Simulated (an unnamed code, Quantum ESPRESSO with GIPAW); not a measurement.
# C_Q, η_Q and the second-order shift of 25Mg in MgSe

A plane-wave PAW calculation (PBE, the unnamed code) gives this electric field gradient, in 10²¹ V/m² and Cartesian axes, at one Mg site of MgSe (atom 3; MgSe4; site symmetry 3m):

```
     -0.0405        0.0000        0.0000
      0.0000       -0.0405        0.0000
      0.0000        0.0000        0.0810
```

25Mg has spin 5/2, Q = 0.1994 barn and |γ|/2π = 2.6083 MHz/T. The cell is the P6_3mc form of a database entry, atoms relaxed, static and at 0 K. 

**Task.** Find C_Q, η_Q and ν_Q, and the shift and width of the central transition under fast MAS at 14.1 T and 18.8 T.

1. The tensor is symmetric and traceless. Its eigenvalues, ordered by size, are V_xx = -0.0405, V_yy = -0.0405 and V_zz = 0.0810.

2. η_Q = (V_xx − V_yy)/V_zz = 0.000.

3. C_Q = eQV_zz/h. One unit of 10²¹ V/m² with one barn gives 24.18 MHz, so C_Q = 24.18 × 0.1994 × 0.0810 = 0.391 MHz. A spectrum shows its size, not its sign.

4. ν_Q = 3C_Q/[2I(2I−1)] = 0.059 MHz in size, and P_Q = |C_Q|√(1 + η²/3) = 0.391 MHz.

5. The resonances lie at ν0 = 36.78 and 49.04 MHz, so ν_Q/ν0 is 0.002 at most and second order holds. The centre of gravity moves by δ_Q = −(3/40)(P_Q/ν0)² F × 10⁶ ppm, with F = [I(I+1) − 3/4]/[I²(2I−1)²] = 0.08: -0.677 ppm at 14.1 T and -0.381 ppm at 18.8 T.

6. Summing the second-order term over orientations gives a full width of 1.45 ppm (0.053 kHz) and 0.815 ppm (0.040 kHz). In ppm both fall as 1/B²: (14.1/18.8)² = 0.562. The spinning rate must pass the static width for this shape to show cleanly.

Measured cost: 3.7 s on 2 threads of Arm Neoverse V2, shared host (unnamed code, SCF and fields at the nuclei, PBE, MgSe, 4 atoms, k-mesh 7×7×4, cutoff 420 eV).

[Banner, clock, file and message-heading lines were taken out of the pw.x and gipaw.x logs.]

[Logs are printed without paths, hosts, clocks, repeated set-up lines and the standing remarks that a program may print on its own settings, such as how far it seeks lower states.]

[Hosts, paths, dates, database ids (printed as entryN), source tags and the programs' standing remarks are cut or masked in the printed files.]

[This study's Quantum ESPRESSO runs used a patched development version (8.0dev).]
